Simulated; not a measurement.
## Elastic response of R-3 (COD entry) BaTiB2O6, displaced supercell (120 atoms)

Aim: relax R-3 (COD entry) BaTiB2O6, displaced supercell (120 atoms), then change its volume and shape to read moduli from the stress.

Method: Kohn-Sham DFT, PBE, PAW (set soft_2), plane waves.

### 1. The starting structure

The cell holds 120 atoms: 12 Ba, 12 Ti, 24 B and 72 O. Cell: a = 10.041 Å, b = 10.085 Å, c = 16.384 Å, α = 90.0°, β = 90.0°, γ = 120.4°. It derives from BaTiB2O6 (R-3, COD entry), repeated 2×2×1. R-3 (COD entry) BaTiB2O6 (cell 5.021, 5.021, 16.38, 90, 90, 120), 2 x 2 x 1 conventional cells, xy shear strain -1 %; every coordinate displaced by a Gaussian of 0.03 Å.

What the set-up can't give: Sampling is at Γ alone. Spin–orbit coupling is left out, which matters for the levels of the heavy elements.

### 2. Single point at the start

The forces at the start show how far the geometry lies from a minimum of this functional.

input.yaml

```yaml
crystal:
  lattice:
    - [10.041, -0.0502, 0.0]
    - [-5.06398, 8.72086, 0.0]
    - [0.0, 0.0, 16.3844]
  atoms:
    - { symbol: Ba, position: [0.00411, 0.00367, 0.00144] }
    - { symbol: Ba, position: [0.33419, 0.16491, 0.33238] }
    - { symbol: Ba, position: [0.16901, 0.33208, 0.66661] }
    - { symbol: Ti, position: [0.16744, 0.33338, 0.16435] }
    - { symbol: Ti, position: [0.49998, 0.99746, 0.50254] }
    - { symbol: Ti, position: [0.34007, 0.17142, 0.83231] }
    - { symbol: B, position: [0.99784, 0.9958, 0.23542] }
    - { symbol: B, position: [0.33734, 0.16679, 0.56855] }
    - { symbol: B, position: [0.16942, 0.33115, 0.89988] }
    - { symbol: B, position: [0.9953, 0.99487, 0.76495] }
    - { symbol: B, position: [0.32696, 0.15978, 0.09854] }
    - { symbol: B, position: [0.16639, 0.33794, 0.43198] }
    - { symbol: O, position: [0.06592, 0.16212, 0.23641] }
    - { symbol: O, position: [0.34026, 0.40786, 0.23685] }
    - { symbol: O, position: [0.09618, 0.43652, 0.23574] }
    - { symbol: O, position: [0.39936, 0.32561, 0.56915] }
    - { symbol: O, position: [0.18216, 0.07385, 0.57012] }
    - { symbol: O, position: [0.42501, 0.0962, 0.57066] }
    - { symbol: O, position: [0.22797, 0.48861, 0.90304] }
    - { symbol: O, position: [0.00901, 0.23723, 0.90424] }
    - { symbol: O, position: [0.26794, 0.27963, 0.89957] }
    - { symbol: O, position: [0.43917, 0.34146, 0.7615] }
    - { symbol: O, position: [0.15963, 0.09876, 0.76108] }
    - { symbol: O, position: [0.41443, 0.06504, 0.76191] }
    - { symbol: O, position: [0.27399, 0.01405, 0.09655] }
    - { symbol: O, position: [0.49025, 0.26051, 0.09501] }
    - { symbol: O, position: [0.23671, 0.23158, 0.09729] }
    - { symbol: O, position: [0.10592, 0.18039, 0.43389] }
    - { symbol: O, position: [0.32302, 0.42322, 0.42816] }
    - { symbol: O, position: [0.06756, 0.39361, 0.43021] }
    - { symbol: Ba, position: [0.99678, 0.49759, 0.99875] }
    - { symbol: Ba, position: [0.33271, 0.66734, 0.33205] }
    - { symbol: Ba, position: [0.16519, 0.82663, 0.66881] }
    - { symbol: Ti, position: [0.17049, 0.83447, 0.1652] }
    - { symbol: Ti, position: [0.50017, 0.49997, 0.49894] }
    - { symbol: Ti, position: [0.33641, 0.66715, 0.83012] }
    - { symbol: B, position: [0.9963, 0.50355, 0.22792] }
    - { symbol: B, position: [0.33287, 0.66555, 0.56909] }
    - { symbol: B, position: [0.16508, 0.83425, 0.90286] }
    - { symbol: B, position: [0.99909, 0.50289, 0.7658] }
    - { symbol: B, position: [0.33921, 0.67092, 0.09976] }
    - { symbol: B, position: [0.16532, 0.83023, 0.43599] }
    - { symbol: O, position: [0.06426, 0.66069, 0.23417] }
    - { symbol: O, position: [0.34156, 0.90653, 0.23843] }
    - { symbol: O, position: [0.09452, 0.93845, 0.23713] }
    - { symbol: O, position: [0.39959, 0.81862, 0.56865] }
    - { symbol: O, position: [0.17328, 0.56856, 0.56821] }
    - { symbol: O, position: [0.42901, 0.59792, 0.56819] }
    - { symbol: O, position: [0.22179, 0.9848, 0.90279] }
    - { symbol: O, position: [0.0057, 0.74296, 0.90543] }
    - { symbol: O, position: [0.26096, 0.76773, 0.90299] }
    - { symbol: O, position: [0.43512, 0.84283, 0.76009] }
    - { symbol: O, position: [0.15793, 0.59555, 0.76249] }
    - { symbol: O, position: [0.40837, 0.56035, 0.76403] }
    - { symbol: O, position: [0.2728, 0.51119, 0.09715] }
    - { symbol: O, position: [0.48767, 0.75723, 0.09602] }
    - { symbol: O, position: [0.24234, 0.7321, 0.09544] }
    - { symbol: O, position: [0.10499, 0.67554, 0.43072] }
    - { symbol: O, position: [0.32003, 0.9235, 0.43128] }
    - { symbol: O, position: [0.06893, 0.89271, 0.42547] }
    - { symbol: Ba, position: [0.50199, 0.99898, 0.99863] }
    - { symbol: Ba, position: [0.834, 0.16292, 0.33203] }
    - { symbol: Ba, position: [0.67287, 0.33589, 0.66666] }
    - { symbol: Ti, position: [0.66237, 0.33267, 0.16801] }
    - { symbol: Ti, position: [0.99895, 0.9974, 0.49778] }
    - { symbol: Ti, position: [0.83048, 0.1636, 0.83064] }
    - { symbol: B, position: [0.49497, 0.99932, 0.23654] }
    - { symbol: B, position: [0.83227, 0.16956, 0.56615] }
    - { symbol: B, position: [0.6661, 0.33347, 0.89947] }
    - { symbol: B, position: [0.4999, 0.99751, 0.76685] }
    - { symbol: B, position: [0.8279, 0.16528, 0.10053] }
    - { symbol: B, position: [0.66212, 0.33375, 0.4319] }
    - { symbol: O, position: [0.56204, 0.14923, 0.23522] }
    - { symbol: O, position: [0.84121, 0.40887, 0.23454] }
    - { symbol: O, position: [0.59567, 0.4387, 0.23579] }
    - { symbol: O, position: [0.8918, 0.3227, 0.57109] }
    - { symbol: O, position: [0.67774, 0.07282, 0.5683] }
    - { symbol: O, position: [0.92098, 0.10043, 0.5749] }
    [... 36 atom lines left out ...]
    - { symbol: O, position: [0.77305, 0.50799, 0.09911] }
    - { symbol: O, position: [0.99153, 0.76139, 0.0941] }
    - { symbol: O, position: [0.73441, 0.72891, 0.09596] }
    - { symbol: O, position: [0.59943, 0.67294, 0.4329] }
    - { symbol: O, position: [0.82791, 0.93208, 0.43042] }
    - { symbol: O, position: [0.57205, 0.89533, 0.43159] }
kpoints:
  mp_grid: { grid: [1, 1, 1] }
hamiltonian:
  xc: pbe
scf:
  occupations: { method: fermi_dirac, width: 0.025 }
output:
  forces: true
```

Started as:

```sh
$ dft run input.yaml --threads 4 --pin off --max-ram 8192MiB --backend cpu --events-out ev --progress --plain --runs-dir out
```

Numbers of over 12 decimals in the logs are rounded to 6 here.

The log of the run:

```text
Engine: dft, x86_64-unknown-linux-gnu
Pseudopotentials: kind: paw
Pseudopotential: Ba, paw, valence charge 10, recommended cutoff 420 eV (normal), Ba.paw
Pseudopotential: Ti, paw, valence charge 12, recommended cutoff 420 eV (normal), Ti.paw
Pseudopotential: B, paw, valence charge 3, recommended cutoff 420 eV (normal), B.paw
Pseudopotential: O, paw, valence charge 6, recommended cutoff 420 eV (normal), O.paw
[... 5 lines on functional and potentials left out ...]
Crystal: 120 atoms, lattice volume = 1430.554 Å³
Basis set: ecut = 420 eV, 27917 PW (Γ), exchange–correlation on 144×144×240 points (8 copies of the dense FFT grid, shifted against one another)
Bands: 504, of which v1, the nominal top of the filled ones, is band 384 counted from 1 (383 counted from 0)
Symmetry: 1 space group operations
Space group: P1 (ITA 1), of the structure as read, at distance tolerance 1.1e-4 Å
k-points: 1
[... 9 lines on functional and potentials left out ...]
Initial density: superposition of atomic densities (neutral atoms: chi_scale 0, normalization atom), corrected by the library's trained network
Initial wavefunctions: pseudopotential atomic-orbital guess
Functional: x = pbe(κ = 0.804, μ = 0.219515), c = pbe(β = 0.066725)
SCF iter   1: F=—  HF=-146140.653867 eV  |F-HF|=—  |Δ(HF+E_count)|=         —  Δρ=3.44e-3  dr2=1.74e-1  ethr=1.77e-3  ⟨swp⟩=6.0  Hψ=2168  notcnv=0  defer=73
preconditioner: auto → Resta (q_TF=auto, 2.460 Å⁻¹)  ε∞=4.5  [insulator: Δε(μ)=2.364 eV  Ē_g=13.544 eV  σ=0.025 eV  W_gap=1.00  n_scr=368 (ndim 8)  ℏωp=25.5 eV  f_vac=0.035  D(μ)=0.00/eV (n_scr^D=0)  ε∞_Penn≈4.5]
SCF iter   2: F=—  HF=-146140.643053 eV  |F-HF|=—  |Δ(HF+E_count)|=   1.08e-2  Δρ=1.80e-3  dr2=2.41e-2  ethr=2.27e-5  ⟨swp⟩=3.0  Hψ=812  notcnv=0  defer=112
SCF iter   3: F=—  HF=-146140.645970 eV  |F-HF|=—  |Δ(HF+E_count)|=   2.92e-3  Δρ=8.37e-4  dr2=4.95e-3  ethr=3.14e-6  ⟨swp⟩=2.0  Hψ=784  notcnv=0  defer=53
automatic band count: iteration 3 solves 445 bands in place of 504: the levels show a gap, and the empty bands left out lie too high to hold charge; the band table lists the bands solved (type scf.n_extra_bands for more)
SCF iter   4: F=—  HF=-146140.650922 eV  |F-HF|=—  |Δ(HF+E_count)|=   4.95e-3  Δρ=2.49e-4  dr2=7.78e-4  ethr=6.44e-7  ⟨swp⟩=2.0  Hψ=603  notcnv=0  defer=53
SCF iter   5: F=—  HF=-146140.651089 eV  |F-HF|=—  |Δ(HF+E_count)|=   1.67e-4  Δρ=7.31e-5  dr2=9.18e-5  ethr=1.01e-7  ⟨swp⟩=2.0  Hψ=776  notcnv=0  defer=53
SCF iter   6: F=—  HF=-146140.650558 eV  |F-HF|=—  |Δ(HF+E_count)|=   5.31e-4  Δρ=3.94e-5  dr2=2.79e-5  ethr=1.20e-8  ⟨swp⟩=2.0  Hψ=776  notcnv=0  defer=53
SCF iter   7: F=—  HF=-146140.650557 eV  |F-HF|=—  |Δ(HF+E_count)|=   1.51e-6  Δρ=1.49e-5  dr2=3.84e-6  ethr=3.63e-9  ⟨swp⟩=2.0  Hψ=776  notcnv=0  defer=53
SCF iter   8: F=—  HF=-146140.650558 eV  |F-HF|=—  |Δ(HF+E_count)|=   5.56e-7  Δρ=6.17e-6  dr2=5.88e-7  ethr=5.00e-10  ⟨swp⟩=2.0  Hψ=776  notcnv=0  defer=53
SCF iter   9: F=—  HF=-146140.650558 eV  |F-HF|=—  |Δ(HF+E_count)|=   2.15e-7  Δρ=2.61e-6  dr2=1.03e-7  ethr=1.30e-11  ⟨swp⟩=5.0  Hψ=1602  notcnv=0
SCF iter  10: F=-146140.650558 eV  HF=-146140.650558 eV  |F-HF|=1.02e-8  |Δ(HF+E_count)|=   4.35e-8  Δρ=1.43e-6  dr2=2.92e-8  ethr=1.30e-11  ⟨swp⟩=4.0  Hψ=1252  notcnv=0
SCF 1 converged in 10 iterations: F = -146140.650558 eV  dr2 = 2.92e-8
  greatest PAW one-centre occupation: 0.999 electrons in one spin orbital (limit 2), on the Ti atom at site 94 (counted from 0), in its partial waves of l = 0
SCF converged after 10 iterations
Free energy (F): -146140.650558 eV
Harris-Foulkes:  -146140.650558 eV  (|F-HF|=1.02e-8)
Internal energy: -146140.650558 eV  (E = F + TS)
E sigma→0 (E₀):  -146140.650558 eV
Fermi energy:    8.175345 eV
--- Per-component energies (eV) ---
  E_band       = -3839.267352
  E_kinetic    = 19247.856371
  E_local      = -48684.440383  (includes V_loc(G=0)·N_el)
  E_nonlocal   = 4461.213107
  E_hartree    = 18540.209059
  E_xc         = -9310.958041
  E_vxc        = -10836.133789  (∫ρ·V_xc dr)
  E_paw        = -88556.719732  (= ΣΔE_a)
  E_vpaw       = -5108.368018  (= ΣTr[D̂ρ^β])
  E_aug_tail   = 0.183491  (compensation charges beyond the density's cutoff)
  E_ewald      = -41837.994430
  E_smearing   = -0.000000  (= −TS)
  E_closure    = 0.000000  (closes the sum)
  Σ components = -146140.650558   (vs F -146140.650558, Δ=0.00e0)
--- Forces (eV/Å), atoms counted from 1 ---
  atom   1  Ba    -0.48020955    -0.05850592    -0.18856548
  atom   2  Ba    -0.27598122     0.03736197     0.17382427
  atom   3  Ba    -0.09983519    -0.45873827    -0.24998003
  atom   4  Ti    -1.48756045    -0.15425999     0.26431096
  atom   5  Ti    -0.43510695     0.93737153    -0.57142462
  atom   6  Ti    -0.63399057    -0.80243454    -0.59799494
  atom   7  B      0.05444532     2.63493400    -0.34489097
  atom   8  B     -0.33754399     0.24082462    -0.28968855
  atom   9  B     -2.12662139     0.83731196    -0.07565072
  atom  10  B      2.62554967     2.31303967     0.16258575
  atom  11  B      0.04834421     4.71639731     0.08679757
  atom  12  B      0.29749843    -1.11649506     0.34785304
  atom  13  O      0.13473105    -2.58631383     0.66605818
  atom  14  O      0.83031030    -0.04339686     0.73313309
[...]
atom 119  O     -2.44135584    -1.41821316    -1.03157530
  atom 120  O     -0.35968593    -0.09944127    -0.94672080
  max |Σ_I F_I| component: 2.03e-5 eV/Å
```

Elapsed: 7.2 s, on 4 threads of AMD EPYC 9R45, shared host; peak memory 2.3 GiB; 27 s of CPU time.

The column dr2 measures how far the density is from self-consistency, as an energy; F and HF (Harris–Foulkes) agree once it is small.

The r.m.s. force at the start is 1.1 eV/Å.

### 3. Cell and atoms relaxed

Cell and atoms are freed together, to release stress as well as forces.

input.yaml

```yaml
crystal:
  lattice:
    - [10.041, -0.0502, 0.0]
    - [-5.06398, 8.72086, 0.0]
    - [0.0, 0.0, 16.3844]
  atoms:
    [... the 120 atom lines of step 2 ...]
kpoints:
  mp_grid: { grid: [1, 1, 1] }
hamiltonian:
  xc: pbe
scf:
  occupations: { method: fermi_dirac, width: 0.025 }
output:
  forces: true
relax:
  f_tol: 0.05
  max_steps: 150
  cell: {}
```

The log of the run:

```text
[...]
Crystal: 120 atoms, lattice volume = 1430.554 Å³
Basis set: ecut = 420 eV, 27917 PW (Γ), exchange–correlation on 144×144×240 points (8 copies of the dense FFT grid, shifted against one another)
Bands: 504, of which v1, the nominal top of the filled ones, is band 384 counted from 1 (383 counted from 0)
Symmetry: 1 space group operations
[...]
k-points: 1
[...]
SCF iter   1: F=—  HF=-146140.653867 eV  |F-HF|=—  |Δ(HF+E_count)|=         —  Δρ=3.44e-3  dr2=1.74e-1  ethr=1.77e-3  ⟨swp⟩=6.0  Hψ=2168  notcnv=0  defer=73
[...]
SCF iter   9: F=—  HF=-146140.650558 eV  |F-HF|=—  |Δ(HF+E_count)|=   2.12e-7  Δρ=2.60e-6  dr2=1.04e-7  ethr=1.30e-11  ⟨swp⟩=5.0  Hψ=1661  notcnv=0
SCF iter  10: F=-146140.650558 eV  HF=-146140.650558 eV  |F-HF|=9.92e-9  |Δ(HF+E_count)|=   4.30e-8  Δρ=1.43e-6  dr2=2.89e-8  ethr=1.30e-11  ⟨swp⟩=4.0  Hψ=1449  notcnv=0
SCF 1 converged in 10 iterations: F = -146140.650558 eV  dr2 = 2.89e-8
[...]
relax step   1: F+E_penalty+E_count = -146140.65055777 eV  Δ(F+E_penalty+E_count) = +0.000e0 eV  max|allowed force component| = 5.962e0 eV/Å  Δτ_max = 0.0000 Å  P = +7.033 GPa  Ω = 1430.554 Å³  (10 SCF iters, dr2 threshold 1.00e-7 eV, accepted)
[... from here on, the SCF cycles and remarks between the steps are left out ...]
relax step   2: F+E_penalty+E_count = -146144.09603957 eV  Δ(F+E_penalty+E_count) = -3.445e0 eV  max|allowed force component| = 2.251e0 eV/Å  Δτ_max = 0.1974 Å  P = +0.860 GPa  Ω = 1487.206 Å³  energy of the carried Pulay correction = -2.158e-1 eV  (9 SCF iters, dr2 threshold 1.20e-5 eV, accepted)
relax step   3: F+E_penalty+E_count = -146145.57759520 eV  Δ(F+E_penalty+E_count) = -1.482e0 eV  max|allowed force component| = 7.000e-1 eV/Å  Δτ_max = 0.2000 Å  P = -0.479 GPa  Ω = 1476.444 Å³  energy of the carried Pulay correction = -1.755e-1 eV  (9 SCF iters, dr2 threshold 1.20e-5 eV, accepted)
relax step   4: F+E_penalty+E_count = -146145.61642713 eV  Δ(F+E_penalty+E_count) = -3.883e-2 eV  max|allowed force component| = 1.368e0 eV/Å  Δτ_max = 0.2000 Å  P = +0.306 GPa  Ω = 1478.777 Å³  energy of the carried Pulay correction = -1.843e-1 eV  (8 SCF iters, dr2 threshold 1.20e-5 eV, accepted)
relax step   5: F+E_penalty+E_count = -146145.82798693 eV  Δ(F+E_penalty+E_count) = -2.116e-1 eV  max|allowed force component| = 3.756e-1 eV/Å  Δτ_max = 0.1877 Å  P = -0.133 GPa  Ω = 1493.971 Å³  energy of the carried Pulay correction = -2.411e-1 eV  (8 SCF iters, dr2 threshold 1.20e-5 eV, accepted)
relax step   6: F+E_penalty+E_count = -146146.04336954 eV  Δ(F+E_penalty+E_count) = -2.154e-1 eV  max|allowed force component| = 2.056e-2 eV/Å  Δτ_max = 0.0790 Å  P = -0.028 GPa  Ω = 1485.041 Å³  energy of the carried Pulay correction = -2.078e-1 eV  (7 SCF iters, dr2 threshold 8.82e-6 eV, accepted)
relax step   7: F+E_penalty+E_count = -146146.04684008 eV  Δ(F+E_penalty+E_count) = -3.471e-3 eV  max|allowed force component| = 6.193e-3 eV/Å  Δτ_max = 0.0114 Å  P = +0.002 GPa  Ω = 1484.602 Å³  energy of the carried Pulay correction = -2.061e-1 eV  (9 SCF iters, dr2 threshold 9.82e-9 eV, accepted)
relax step   8: F+E_penalty+E_count = -146146.33437927 eV  Δ(F+E_penalty+E_count) = -2.875e-1 eV  max|allowed force component| = 6.193e-3 eV/Å  Δτ_max = 0.0000 Å  P = +0.315 GPa  Ω = 1484.602 Å³  stress off target by 5.47e-1 GPa  SCF on the basis re-selected at this cell (its energy is not comparable with the rows above)  (8 SCF iters)
relax step   9: F+E_penalty+E_count = -146146.32293080 eV  Δ(F+E_penalty+E_count) = +1.145e-2 eV  max|allowed force component| = 8.324e-3 eV/Å  Δτ_max = 0.0088 Å  P = +0.029 GPa  Ω = 1491.343 Å³  energy of the carried Pulay correction = -2.680e-2 eV  (7 SCF iters, dr2 threshold 7.48e-7 eV, accepted)
relax step  10: F+E_penalty+E_count = -146146.33538543 eV  Δ(F+E_penalty+E_count) = -1.245e-2 eV  max|allowed force component| = 8.459e-3 eV/Å  Δτ_max = 0.0000 Å  P = +0.043 GPa  Ω = 1491.343 Å³  stress off target by 7.98e-2 GPa  SCF on the basis re-selected at this cell (its energy is not comparable with the rows above)  (7 SCF iters)
relax step  11: F+E_penalty+E_count = -146146.33039879 eV  Δ(F+E_penalty+E_count) = +4.987e-3 eV  max|allowed force component| = 2.841e-3 eV/Å  Δτ_max = 0.0042 Å  P = +0.005 GPa  Ω = 1492.769 Å³  energy of the carried Pulay correction = -5.977e-3 eV  (8 SCF iters, dr2 threshold 1.59e-8 eV, accepted)
relax step  12: F+E_penalty+E_count = -146146.33591304 eV  Δ(F+E_penalty+E_count) = -5.514e-3 eV  max|allowed force component| = 2.841e-3 eV/Å  Δτ_max = 0.0000 Å  P = +0.007 GPa  Ω = 1492.769 Å³  stress off target by 1.91e-2 GPa  SCF on the basis re-selected at this cell (its energy is not comparable with the rows above)  (5 SCF iters)
[...]
SCF converged after 5 iterations
Free energy (F): -146146.335913 eV
[...]
Internal energy: -146146.335913 eV  (E = F + TS)
E sigma→0 (E₀):  -146146.335913 eV
Fermi energy:    7.432247 eV
[...]
Σ components = -146146.335913   (vs F -146146.335913, Δ=0.00e0)
--- Forces (eV/Å), atoms counted from 1 ---
  atom   1  Ba     0.00066181    -0.00022595     0.00165817
  atom   2  Ba    -0.00046075    -0.00051862     0.00056225
  atom   3  Ba    -0.00050494    -0.00003359    -0.00083695
  atom   4  Ti    -0.00045427     0.00004967     0.00254295
[...]
atom 120  O     -0.00179095     0.00035610    -0.00020288
  max |Σ_I F_I| component: 6.21e-7 eV/Å
--- Stress (GPa, compression-positive) ---
        0.001973       0.001561      -0.001102
        0.001528       0.000004      -0.001605
       -0.001103      -0.001602       0.018923
  P = ⅓ Tr σ = 0.0070 GPa (0.070 kbar)
--- Relaxed structure (9 steps of the walk, 9 accepted, 3 SCFs on fresh bases) ---
  F+E_penalty+E_count = -146146.33591304 eV   max|allowed force component| = 2.841e-3 eV/Å   (the final SCF, on the basis selected at the relaxed cell)
  cell:  # Å, volume = 1492.7693 Å³
    - [10.083701, -0.000188773, 0.000390482]
    - [-5.042020, 8.732804, 0.000142017]
    - [0.000640362, 0.000638657, 16.952107]
  atoms:
    - { symbol: Ba, position: [-0.000236638, -2.2820882874575553e-5, -0.0001991] }
    - { symbol: Ba, position: [0.333184, 0.166700, 0.333137] }
    - { symbol: Ba, position: [0.166481, 0.333335, 0.666494] }
    - { symbol: Ti, position: [0.166463, 0.333325, 0.166480] }
[...]
- { symbol: O, position: [0.558822, 0.879722, 0.431430] }
```

It took 87 s on 4 threads; peak memory 2.4 GiB.

The relaxation converged after 9 steps, with a largest force component of 0.0028 eV/Å.

(Part 1 of 3 ends here.)

[Logs are printed without paths, hosts, clocks, repeated set-up lines and the standing remarks that a program may print on its own settings, such as how far it seeks lower states.]

[Hosts, paths, dates, database ids (printed as entryN), source tags and the programs' standing remarks are cut or masked in the printed files.]
